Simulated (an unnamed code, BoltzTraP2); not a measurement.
Consider GaS, space group R-3m.

```cif
data_structure
_symmetry_space_group_name_H-M 'P 1'
_symmetry_Int_Tables_number 1
_cell_length_a 8.2164
_cell_length_b 8.2164
_cell_length_c 8.2164
_cell_angle_alpha 25.157
_cell_angle_beta 25.157
_cell_angle_gamma 25.157
_cell_volume 88.20
loop_
_atom_site_label
_atom_site_type_symbol
_atom_site_fract_x
_atom_site_fract_y
_atom_site_fract_z
_atom_site_occupancy
Ga1 Ga 0.94901 0.94901 0.94901 1
Ga2 Ga 0.05099 0.05099 0.05099 1
S3 S 0.23700 0.23700 0.23700 1
S4 S 0.76300 0.76300 0.76300 1
```

Method: DFT PBEsol, scalar-relativistic, plane waves, PAW (unnamed code). Settings: cutoff 420 eV, 9×9×9 k-mesh, Gaussian occupations, smearing width 0.01 eV, band mesh 15×15×15. Semilocal functionals usually give gaps that are too small, and light masses that are too light along with them. Spin–orbit coupling is left out, which can shift and split bands of the heavier elements. If the crystal is layered, the relaxed spacing and all that follows from it lack the dispersion forces that bind the layers.

Q: Predict the electronic bands.

The 38 valence electrons fill 19 bands exactly, which allows a gap. On this path the gap is direct, 1.71 eV, with the valence top at T and the conduction bottom at T.

The electronic bands at the labelled points (eV, zero at the Fermi level of the run; v1 is the highest filled band, c1 the lowest empty one):

```
     point     v4     v3     v2     v1    c1    c2    c3    c4
         Γ  -2.24  -2.23  -2.23  -2.08  1.42  2.26  3.87  3.87
   halfway  -2.29  -2.19  -2.19  -1.47  1.21  2.19  3.90  3.90
         T  -2.31  -2.17  -2.17  -0.85  0.86  2.14  3.94  3.94
   halfway  -4.23  -3.56  -3.49  -1.39  2.53  2.64  3.35  4.30
        H2  -5.44  -3.39  -3.38  -2.83  1.74  2.13  2.61  5.81
jump to H0  -5.44  -3.39  -3.38  -2.83  1.74  2.13  2.61  5.81
   halfway  -4.79  -3.98  -3.48  -2.28  1.70  2.09  2.93  4.09
         L  -3.90  -3.58  -3.45  -2.22  1.02  1.62  1.99  4.62
   halfway  -3.46  -3.00  -2.91  -1.69  1.72  2.41  2.93  4.58
         Γ  -2.24  -2.23  -2.23  -2.08  1.42  2.26  3.87  3.87
   halfway  -3.73  -3.61  -3.26  -1.67  2.17  2.47  3.51  4.43
        S0  -5.45  -3.40  -3.40  -2.80  1.81  2.04  2.63  5.81
jump to S2  -5.45  -3.40  -3.40  -2.80  1.81  2.04  2.63  5.81
   halfway  -4.61  -3.68  -3.53  -2.63  1.38  2.43  2.67  3.67
         F  -3.94  -3.67  -3.34  -2.53  0.94  1.63  1.95  4.35
   halfway  -3.59  -3.06  -2.84  -1.53  1.49  2.48  3.08  4.53
         Γ  -2.24  -2.23  -2.23  -2.08  1.42  2.26  3.87  3.87
```

Measured cost of this study's runs, whether or not they are used above (PBEsol, GaS, 4 atoms), all on 2 threads of Arm Neoverse V2, shared host:

| program | run | k-mesh | cutoff | dense mesh | runs | wall time |
| --- | --- | --- | --- | --- | --- | --- |
| unnamed code | SCF | 6×6×6 | 420 eV | – | 1 | 3.5 s |
| unnamed code | cell relaxation | 9×9×9 | 420 eV | – | 2 | 34 to 50 s each |
| unnamed code | SCF, dense-mesh levels and bands, from a saved state | 9×9×9 | 420 eV | 15×15×15 | 1 | 29 s |
| unnamed code | SCF and states at listed k-points, from a saved state | 9×9×9 | 420 eV | – | 3 | 12 to 20 s each |
| BoltzTraP2 | BoltzTraP2 interpolation and integration | – | – | 15×15×15 | 1 | 6.4 s |
| unnamed code | relaxation of atoms and states at listed k-points | 9×9×9 | 420 eV | – | 6 | 26 to 79 s each |
| unnamed code | DFPT phonons | 9×9×9 | 420 eV | – | 1 | 11 min |

[Launcher and loader lines and one remark on files are left out of these logs.]

[Logs are printed without paths, hosts, clocks, repeated set-up lines and the standing remarks that a program may print on its own settings, such as how far it seeks lower states.]

[Hosts, paths, dates, database ids (printed as entryN), source tags and the programs' standing remarks are cut or masked in the printed files.]
